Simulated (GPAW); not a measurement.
Some values are withheld and marked by numbers in brackets.

```json
{"subject": "Monolayer ZrBrN: surface electronic structure", "lattice_ang": [[3.4783, -0.0, 0.0], [0.0, 3.9618, 0.0], [0.0, 0.0, 21.0907]], "atoms": [["Br", 0.5, 0.5, 0.6436], ["Zr", 0.0, 0.5, 0.5441], ["N", 0.0, 0.0, 0.5131], ["N", 0.5, 0.5, 0.4869], ["Zr", 0.5, 0.0, 0.4559], ["Br", 0.0, 0.0, 0.3564]], "method": "DFT, PBEsol, PAW datasets of GPAW, plane waves, scalar-relativistic", "program": "GPAW 26.7.0", "settings_of_one_run": "cutoff 500 eV, 8×8×1 k-mesh, Fermi-Dirac occupations, smearing width 0.02 eV, gpaw pw, DOS method Gaussian, spectral half width 0.08 eV, supercell matrix ([1, 0, 0], [0, 1, 0], [0, 0, 1]), primitive lattice ([3.478302, 0.0, 0.0], [0.0, 3.961795, 0.0], [0.0, 0.0, 21.0907]) Å, weights of the smooth orbitals' Fourier coefficients, renormalised", "cost": "4 runs, 20 min in all on 4 MPI ranks of Arm Neoverse V1, shared host (the runs of this entry)", "notes": "The affinity uses the Kohn–Sham gap, which is too small, so the true affinity is lower and the true ionisation potential usually higher.", "results": {"ionisation_potential": "[1]", "electron_affinity_kohn_sham": "4.16 eV"}}
```

Q: Give the missing entries.

[1] ionisation potential (ZrBrN): 6.21 eV. The valence top of monolayer ZrBrN lies 6.21 eV below the vacuum and the lowest empty level 4.16 eV.

[Logs are printed without paths, hosts, clocks, repeated set-up lines and the standing remarks that a program may print on its own settings, such as how far it seeks lower states.]

[Hosts, paths, dates, database ids (printed as entryN), source tags and the programs' standing remarks are cut or masked in the printed files.]

[Maps of the electrostatic potential energy from the unnamed code leave out the sawtooth potential of an applied field or a dipole correction, so their vacuum need not be flat; work functions include it.]
